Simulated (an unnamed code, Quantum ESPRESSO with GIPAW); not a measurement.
## InF3: from the crystal structure to its NMR spectrum

The task is to compute the NMR parameters of InF3 site by site.

Solid-state NMR of this phase has given these values. 19F isotropic shift -209.2 ppm, in “NMR shieldings from density functional perturbation theory: GIPAW versus all-electron calculations” (2016; arXiv:1609.03770), quoting earlier work. 19F isotropic shift -206.2 ppm, in “NMR parameters in alkali, alkaline earth and rare earth fluorides from first principle calculations” (2011; arXiv:1105.1645), quoting earlier work. Shifts are on the scales named with the reference lines below.

Main program and level: Quantum ESPRESSO with GIPAW 8.0dev (patched build); DFT, PBEsol, plane-wave PAW (pslibrary 1.0.0 recipes), scalar-relativistic, GIPAW; a patched development version of the program.

### 1. Set-up

The structure is trigonal, space group R-3c (No. 167). Conventional cell: a = 5.410 Å, b = 5.410 Å, c = 14.378 Å, α = 90.00°, β = 90.00°, γ = 120.00°. In has 6 F at 2.08 Å nearest. Nearest to F lie 2 In at 2.08 Å. Farther neighbours and most contacts between anions are not listed.

As a file:

```cif
data_structure
_symmetry_space_group_name_H-M 'R-3c:H'
_symmetry_Int_Tables_number 167
_cell_length_a 5.4103
_cell_length_b 5.4103
_cell_length_c 14.3775
_cell_angle_alpha 90.000
_cell_angle_beta 90.000
_cell_angle_gamma 120.000
_cell_volume 364.47
loop_
_atom_site_label
_atom_site_type_symbol
_atom_site_symmetry_multiplicity
_atom_site_Wyckoff_symbol
_atom_site_fract_x
_atom_site_fract_y
_atom_site_fract_z
_atom_site_occupancy
In1 In 6 b 0.00000 0.00000 0.50000 1
F1 F 18 e 0.95709 0.29042 0.41667 1
```

The cell is an entry of the Crystallography Open Database.

This structure had its atoms relaxed beforehand (DFT, PBEsol, plane-wave PAW, default files (PAW set soft_2), scalar-relativistic, the unnamed code), starting from the database entry, since shieldings follow bond lengths closely.

### 2. Self-consistent run

GIPAW is a response on top of the ground state, so the wavefunctions come first. Their errors pass straight into the induced current, hence the tight threshold. No empty states are asked for: the response is solved without them. The mesh has a spacing of 0.29 Å⁻¹ at most. The PAW files were made with ld1.x from the pslibrary 1.0.0 recipes, with GIPAW reconstruction switched on (the recipe of F slightly mended, as the packaged one fails to give a sound file).

run_scf.py reads:

```python
from ase import Atoms
from ase.calculators.espresso import Espresso, EspressoProfile

atoms = Atoms(
    ['In', 'In', 'F', 'F', 'F', 'F', 'F', 'F'],
    cell=[
        [2.70515000, 1.56181908, 4.79250000],
        [-2.70515000, 1.56181908, 4.79250000],
        [0.00000000, -3.12363816, 4.79250000],
    ],
    scaled_positions=[
        [0.00000000, -0.00000000, 0.00000000],
        [0.50000000, 0.50000000, 0.50000000],
        [0.87375405, 0.25000000, 0.62624595],
        [0.25000000, 0.62624595, 0.87375405],
        [0.62624595, 0.87375405, 0.25000000],
        [0.12624595, 0.75000000, 0.37375405],
        [0.75000000, 0.37375405, 0.12624595],
        [0.37375405, 0.12624595, 0.75000000],
    ],
    pbc=True,
)
atoms.calc = Espresso(
    profile=EspressoProfile(command='mpirun -np 4 pw.x -nk 4', pseudo_dir='./'),
    pseudopotentials={
        'In': 'In.pbesol-dn-kjpaw_psl.1.0.0-gipaw.UPF',
        'F': 'F.pbesol-n-kjpaw_psl.1.0.0-gipaw.UPF',
    },
    input_data={
        'control': {'calculation': 'scf', 'prefix': 'x', 'outdir': './tmp/'},
        'system': {'ecutwfc': 55, 'ecutrho': 330, 'nbnd': 34},
        'electrons': {'conv_thr': 1.0e-10, 'mixing_beta': 0.7, 'electron_maxstep': 100},
    },
    kpts=(5, 5, 5),
    koffset=(0, 0, 0),
)
print('energy', atoms.get_potential_energy(), 'eV')
```

ASE writes espresso.pwi from it and starts pw.x, whose log goes to espresso.pwo.

espresso.pwi reads:

```
&CONTROL
   calculation      = 'scf'
   outdir           = './tmp/'
   prefix           = 'x'
   pseudo_dir       = './'
/
&SYSTEM
   nbnd             = 34
   ecutwfc          = 55
   ecutrho          = 330
   ntyp             = 2
   nat              = 8
   ibrav            = 0
/
&ELECTRONS
   electron_maxstep = 100
   conv_thr         = 1e-10
   mixing_beta      = 0.7
/
&IONS
/
&CELL
/
&FCP
/
&RISM
/
ATOMIC_SPECIES
In 114.818 In.pbesol-dn-kjpaw_psl.1.0.0-gipaw.UPF
F 18.998403163 F.pbesol-n-kjpaw_psl.1.0.0-gipaw.UPF

K_POINTS automatic
5 5 5  0 0 0

CELL_PARAMETERS angstrom
2.70515000000000 1.56181908000000 4.79250000000000
-2.70515000000000 1.56181908000000 4.79250000000000
0.00000000000000 -3.12363816000000 4.79250000000000

ATOMIC_POSITIONS angstrom
In 0.0000000000 0.0000000000 0.0000000000  
In 0.0000000000 0.0000000000 7.1887500000  
F 1.6873482684 -0.2010652304 8.3868750000  
F -1.0178017316 -1.3607538496 8.3868750000  
F -0.6695465367 1.5618190800 8.3868750000  
F -1.6873482684 0.2010652304 5.9906250000  
F 1.0178017316 1.3607538496 5.9906250000  
F 0.6695465367 -1.5618190800 5.9906250000
```

The run is started by

```bash
python run_scf.py
```

The log of the run:

```text
Warning: card &CELL ignored
Warning: card &FCP ignored
Warning: card &RISM ignored

     using ibrav=0 with symmetry is DISCOURAGED, use correct ibrav instead

     bravais-lattice index     =            0
     lattice parameter (alat)  =      10.8104  a.u.
     unit-cell volume          =     819.8456 (a.u.)^3
     number of atoms/cell      =            8
     number of atomic types    =            2
     number of electrons       =        68.00
     number of Kohn-Sham states=           34
     kinetic-energy cutoff     =      55.0000  Ry
     charge density cutoff     =     330.0000  Ry
     scf convergence threshold =      1.0E-10
     mixing beta               =       0.7000
     number of iterations used =            8  plain     mixing
     Exchange-correlation= SLA-PW-PSX-PSC
                           (   1   4  10   8   0   0   0)
[...]
In               13.00   114.81800     In( 1.00)
     F                 7.00    18.99840     F ( 1.00)

     12 Sym. Ops., with inversion, found ( 6 have fractional translation)
[...]
number of k points=    19
[...]
Dense  grid:    82955 G-vectors     FFT dimensions: (  64,  64,  64)

     Smooth grid:    45187 G-vectors     FFT dimensions: (  54,  54,  54)

     Check: negative core charge=   -0.000002

     Initial potential from superposition of free atoms

     starting charge      67.9933, renormalised to      68.0000
     Starting wfcs are   42 randomized atomic wfcs

     Self-consistent Calculation

     iteration #  1     ecut=    55.00 Ry     beta= 0.70
     Davidson diagonalization with overlap
     ethr =  1.00E-02,  avg # of iterations =  1.0

     total energy              =   -1163.37441477 Ry
     estimated scf accuracy    <       1.10641134 Ry

     iteration #  2     ecut=    55.00 Ry     beta= 0.70
     Davidson diagonalization with overlap
     ethr =  1.63E-03,  avg # of iterations =  3.2

     total energy              =   -1163.70999394 Ry
     estimated scf accuracy    <       1.11727884 Ry

     iteration #  3     ecut=    55.00 Ry     beta= 0.70
     Davidson diagonalization with overlap
     ethr =  1.63E-03,  avg # of iterations =  2.2

     total energy              =   -1163.90824034 Ry
     estimated scf accuracy    <       0.00757432 Ry

[...]
total energy              =   -1163.91555194 Ry
[...]
iteration # 10     ecut=    55.00 Ry     beta= 0.70
     Davidson diagonalization with overlap
     ethr =  5.08E-12,  avg # of iterations =  2.3

     total energy              =   -1163.91555194 Ry
     estimated scf accuracy    <          1.4E-10 Ry

     iteration # 11     ecut=    55.00 Ry     beta= 0.70
     Davidson diagonalization with overlap
     ethr =  2.10E-13,  avg # of iterations =  4.4

     End of self-consistent calculation
     [one-electron energies left out]

!    total energy              =   -1163.91555194 Ry
     total all-electron energy =    -24711.942763 Ry
     estimated scf accuracy    <          2.6E-13 Ry

     The total energy is the sum of the following terms:
     one-electron contribution =    -272.84377628 Ry
     hartree contribution      =     185.22394259 Ry
     xc contribution           =    -148.42318659 Ry
     ewald contribution        =    -328.07136100 Ry
     one-center paw contrib.   =    -599.80117065 Ry

     convergence has been achieved in  11 iterations
[...]
JOB DONE.
```

It took 35 s on 4 MPI ranks of Arm Neoverse V2, shared host; peak memory 0.75 GiB; 2.3 min of CPU time.

It converged in 11 cycles to an estimated accuracy of 3e-13 Ry, on 19 irreducible k-points.

### 3. Magnetic response

A uniform field breaks periodicity, so gipaw.x applies it as a wave of small q and takes the limit. It solves for the first-order states, builds the induced current and gets the field at each nucleus by Biot–Savart; the PAW spheres add what the smooth waves miss near the nuclei. pawproj makes the reconstruction use the PAW data sets' own projectors.

nmr.in reads:

```
&inputgipaw
  job = 'nmr'
  prefix = 'x'
  tmp_dir = './tmp/'
  restart_mode = 'from_scratch'
  verbosity = 'low'
  q_gipaw = 0.01
  spline_ps = .true.
  conv_threshold = 1.0d-14
  use_nmr_macroscopic_shape = .false.
  pawproj(1) = .true.
  pawproj(2) = .true.
/
```

The run is started by

```bash
mpirun -np 4 gipaw.x -in nmr.in > nmr.out
```

The log of the run:

```text
[banner, memory and clock lines left out]
[a note of our patched build left out]

     Parallelizing q-star over 1 images

     IMPORTANT: XC functional enforced from input :
     Exchange-correlation= PBESOL
                           (   1   4  10   8   0   0   0)
     Any further DFT definition will be discarded
     Please, verify this is what you really want

     Check: negative core charge=   -0.000002
[...]
WARNING: some symmetry operations do not permute x, y and z, so the susceptibility and the shape term are
     wrong: all shieldings move alike (in wurtzite BN nosym gave 13 and 6 ppm more at 3 and 6 points an axis).
     Run pw.x with nosym, and raise the mesh until the susceptibility stays

     alpha_pv=     40.3174 eV

     spline_ps is .false., expect some extrapolation errors

     q-space interpolation up to    66.00 Rydberg

     GIPAW job: nmr
     NMR macroscopic correction: no
[...]
Computing the magnetic susceptibility     isolve=0    ethr=  0.1000E-13
     Starting from scratch
     k-point #    1 of    19      pool #  1    cpu time:       0.9
[...]
End of magnetic susceptibility calculation

     f-sum rule (1st term):
           -53.8723         -0.0000          0.0000
             0.0000        -53.8723          0.0000
            -0.0000          0.0000        -53.8670

     f-sum rule (2nd term):
            -2.1968          0.0000         -0.0000
            -0.0000         -2.1968          0.0000
             0.0000         -0.0000         -2.2022

     f-sum rule (should be   -56.0529):
           -56.0691         -0.0000          0.0000
             0.0000        -56.0691          0.0000
            -0.0000          0.0000        -56.0692

[... susceptibilities left out ...]
     Contributions to the NMR chemical shifts: -------------------------------

     Macroscopic shape contribution in ppm:                    0.00
             0.0000          0.0000          0.0000
             0.0000          0.0000          0.0000
             0.0000          0.0000          0.0000

     Core contribution in ppm:

     Atom  1  In  pos: (  0.000000  0.000000  0.000000)  core sigma:        4925.03
     Atom  2  In  pos: (  0.000000  0.000000  1.256644)  core sigma:        4925.03
     Atom  3  F   pos: (  0.294960 -0.035148  1.466085)  core sigma:         305.83
     Atom  4  F   pos: ( -0.177919 -0.237869  1.466085)  core sigma:         305.83
     Atom  5  F   pos: ( -0.117041  0.273017  1.466085)  core sigma:         305.83
     Atom  6  F   pos: ( -0.294960  0.035148  1.047204)  core sigma:         305.83
     Atom  7  F   pos: (  0.177919  0.237869  1.047204)  core sigma:         305.83
     Atom  8  F   pos: (  0.117041 -0.273017  1.047204)  core sigma:         305.83

     Bare contribution in ppm:

     Atom  1  In  pos: (  0.000000  0.000000  0.000000)  bare sigma:          81.49
[...]
Atom  2  In  pos: (  0.000000  0.000000  1.256644)  bare sigma:          81.49
[...]
Atom  3  F   pos: (  0.294960 -0.035148  1.466085)  bare sigma:          98.49
[...]
Atom  4  F   pos: ( -0.177919 -0.237869  1.466085)  bare sigma:          98.49
[...]
Atom  5  F   pos: ( -0.117041  0.273017  1.466085)  bare sigma:          98.49
[...]
Atom  6  F   pos: ( -0.294960  0.035148  1.047204)  bare sigma:          98.49
[...]
Atom  7  F   pos: (  0.177919  0.237869  1.047204)  bare sigma:          98.49
[...]
Atom  8  F   pos: (  0.117041 -0.273017  1.047204)  bare sigma:          98.49
[...]
Diamagnetic contribution in ppm:

     Atom  1  In  pos: (  0.000000  0.000000  0.000000)  dia sigma:         102.80
[...]
Atom  2  In  pos: (  0.000000  0.000000  1.256644)  dia sigma:         102.80
[...]
Atom  3  F   pos: (  0.294960 -0.035148  1.466085)  dia sigma:          43.00
[...]
Atom  4  F   pos: ( -0.177919 -0.237869  1.466085)  dia sigma:          43.00
[...]
Atom  5  F   pos: ( -0.117041  0.273017  1.466085)  dia sigma:          43.00
[...]
Atom  6  F   pos: ( -0.294960  0.035148  1.047204)  dia sigma:          43.00
[...]
Atom  7  F   pos: (  0.177919  0.237869  1.047204)  dia sigma:          43.00
[...]
Atom  8  F   pos: (  0.117041 -0.273017  1.047204)  dia sigma:          43.00
[...]
Paramagnetic contribution in ppm:

     Atom  1  In  pos: (  0.000000  0.000000  0.000000)  para sigma:         901.93
[...]
Atom  2  In  pos: (  0.000000  0.000000  1.256644)  para sigma:         901.93
[...]
Atom  3  F   pos: (  0.294960 -0.035148  1.466085)  para sigma:         227.30
[...]
Atom  4  F   pos: ( -0.177919 -0.237869  1.466085)  para sigma:         227.30
[...]
Atom  5  F   pos: ( -0.117041  0.273017  1.466085)  para sigma:         227.30
[...]
Atom  6  F   pos: ( -0.294960  0.035148  1.047204)  para sigma:         227.30
[...]
Atom  7  F   pos: (  0.177919  0.237869  1.047204)  para sigma:         227.30
[...]
Atom  8  F   pos: (  0.117041 -0.273017  1.047204)  para sigma:         227.30
[...]
Paramagnetic US occ-occ contribution in ppm:

     Atom  1  In  pos: (  0.000000  0.000000  0.000000)  para_oo sigma:         -20.45
[...]
Atom  2  In  pos: (  0.000000  0.000000  1.256644)  para_oo sigma:         -20.45
[...]
Atom  3  F   pos: (  0.294960 -0.035148  1.466085)  para_oo sigma:          -0.19
[...]
Atom  4  F   pos: ( -0.177919 -0.237869  1.466085)  para_oo sigma:          -0.19
[...]
Atom  5  F   pos: ( -0.117041  0.273017  1.466085)  para_oo sigma:          -0.19
[...]
Atom  6  F   pos: ( -0.294960  0.035148  1.047204)  para_oo sigma:          -0.19
[...]
Atom  7  F   pos: (  0.177919  0.237869  1.047204)  para_oo sigma:          -0.19
[...]
Atom  8  F   pos: (  0.117041 -0.273017  1.047204)  para_oo sigma:          -0.19
[...]
Paramagnetic US L_R Q_R contribution in ppm:

     Atom  1  In  pos: (  0.000000  0.000000  0.000000)  para_lq sigma:       -2378.02
[...]
Atom  2  In  pos: (  0.000000  0.000000  1.256644)  para_lq sigma:       -2378.02
[...]
Atom  3  F   pos: (  0.294960 -0.035148  1.466085)  para_lq sigma:        -331.94
[...]
Atom  4  F   pos: ( -0.177919 -0.237869  1.466085)  para_lq sigma:        -331.94
[...]
Atom  5  F   pos: ( -0.117041  0.273017  1.466085)  para_lq sigma:        -331.94
[...]
Atom  6  F   pos: ( -0.294960  0.035148  1.047204)  para_lq sigma:        -331.94
[...]
Atom  7  F   pos: (  0.177919  0.237869  1.047204)  para_lq sigma:        -331.94
[...]
Atom  8  F   pos: (  0.117041 -0.273017  1.047204)  para_lq sigma:        -331.94
[...]
Total NMR chemical shifts in ppm: ---------------------------------------
     (adopting the Simpson convention for anisotropy and asymmetry)-----------

     Atom  1  In  pos: (  0.000000  0.000000  0.000000)  Total sigma:        3612.78
          3611.5344        -27.0840          0.0000
            27.0840       3611.5344          0.0000
             0.0000          0.0000       3615.2644

     In      1    anisotropy:      3.73    eta:    0.0000
[...]
Atom  2  In  pos: (  0.000000  0.000000  1.256644)  Total sigma:        3612.78
[... its tensor is left out ...]
     Atom  3  F   pos: (  0.294960 -0.035148  1.466085)  Total sigma:         342.48
           356.1556        -22.0218         37.5492
           -22.0218        330.7270        -21.6790
            38.3003        -22.1127        340.5709

     F       3    anisotropy:     87.39    eta:    0.1599
[...]
Atom  4  F   pos: ( -0.177919 -0.237869  1.466085)  Total sigma:         342.48
[... its tensor is left out ...]
     Atom  5  F   pos: ( -0.117041  0.273017  1.466085)  Total sigma:         342.48
[... its tensor is left out ...]
     Atom  6  F   pos: ( -0.294960  0.035148  1.047204)  Total sigma:         342.48
[... its tensor is left out ...]
     Atom  7  F   pos: (  0.177919  0.237869  1.047204)  Total sigma:         342.48
[... its tensor is left out ...]
     Atom  8  F   pos: (  0.117041 -0.273017  1.047204)  Total sigma:         342.48
[... its tensor is left out ...]
```

Elapsed: 11 min, on 4 MPI ranks; peak memory 0.43 GiB; 45 min of CPU time.

The f-sum rule is met to 0.016 of 56.1 (0.03 %). Converged shieldings require that this miss be small, but a small miss does not prove them. gipaw.x warns that with these symmetry operations the susceptibility and the shape term are unreliable; the other terms are not touched.

From the symmetric part of each tensor, with principal values σ11 ≤ σ22 ≤ σ33: σ_iso is their mean, the span is σ33 − σ11 and the skew 3(σ_iso − σ22)/span. (gipaw.x prints an anisotropy in another convention.)

```
site  atom no.  atoms in cell  σ_iso (ppm)  span (ppm)  skew
  In         1              2         3613           4  1.00
   F         3              6        342.5        92.0  0.80
```

The macroscopic shape term is switched off. For a spherical sample the valence susceptibility of this run would add about 8 ppm to every site, a rough estimate, since the susceptibility converges slowly and lacks part of the PAW terms, above all in hexagonal and trigonal cells. Differences within the crystal don't depend on it, but shieldings of different compounds can't be compared to better than a few ppm without it.

An axis of order three or more runs through In, so two principal values coincide and the skew is ±1. In this run the largest span is that of F (site symmetry 2), with principal values 308.7, 318.0 and 400.7 ppm.

How the isotropic values are made up (ppm). The core part is that of the free atom's core; bare is the current of the smooth valence states; the last two are what the PAW spheres add to the diamagnetic and the paramagnetic current:

```
site    core  bare  reconstruction, dia  reconstruction, para
  In  4925.0  81.5                102.8               -1496.5
   F   305.8  98.5                 43.0                -104.8
```

(Continued in part 2 of 2.)

[Banner, clock, file and message-heading lines were taken out of the pw.x and gipaw.x logs.]

[Logs are printed without paths, hosts, clocks, repeated set-up lines and the standing remarks that a program may print on its own settings, such as how far it seeks lower states.]

[Hosts, paths, dates, database ids (printed as entryN), source tags and the programs' standing remarks are cut or masked in the printed files.]

[Where no reference line passes its bar on scatter, no shift is given, so a measured shift of this compound may stand uncompared.]
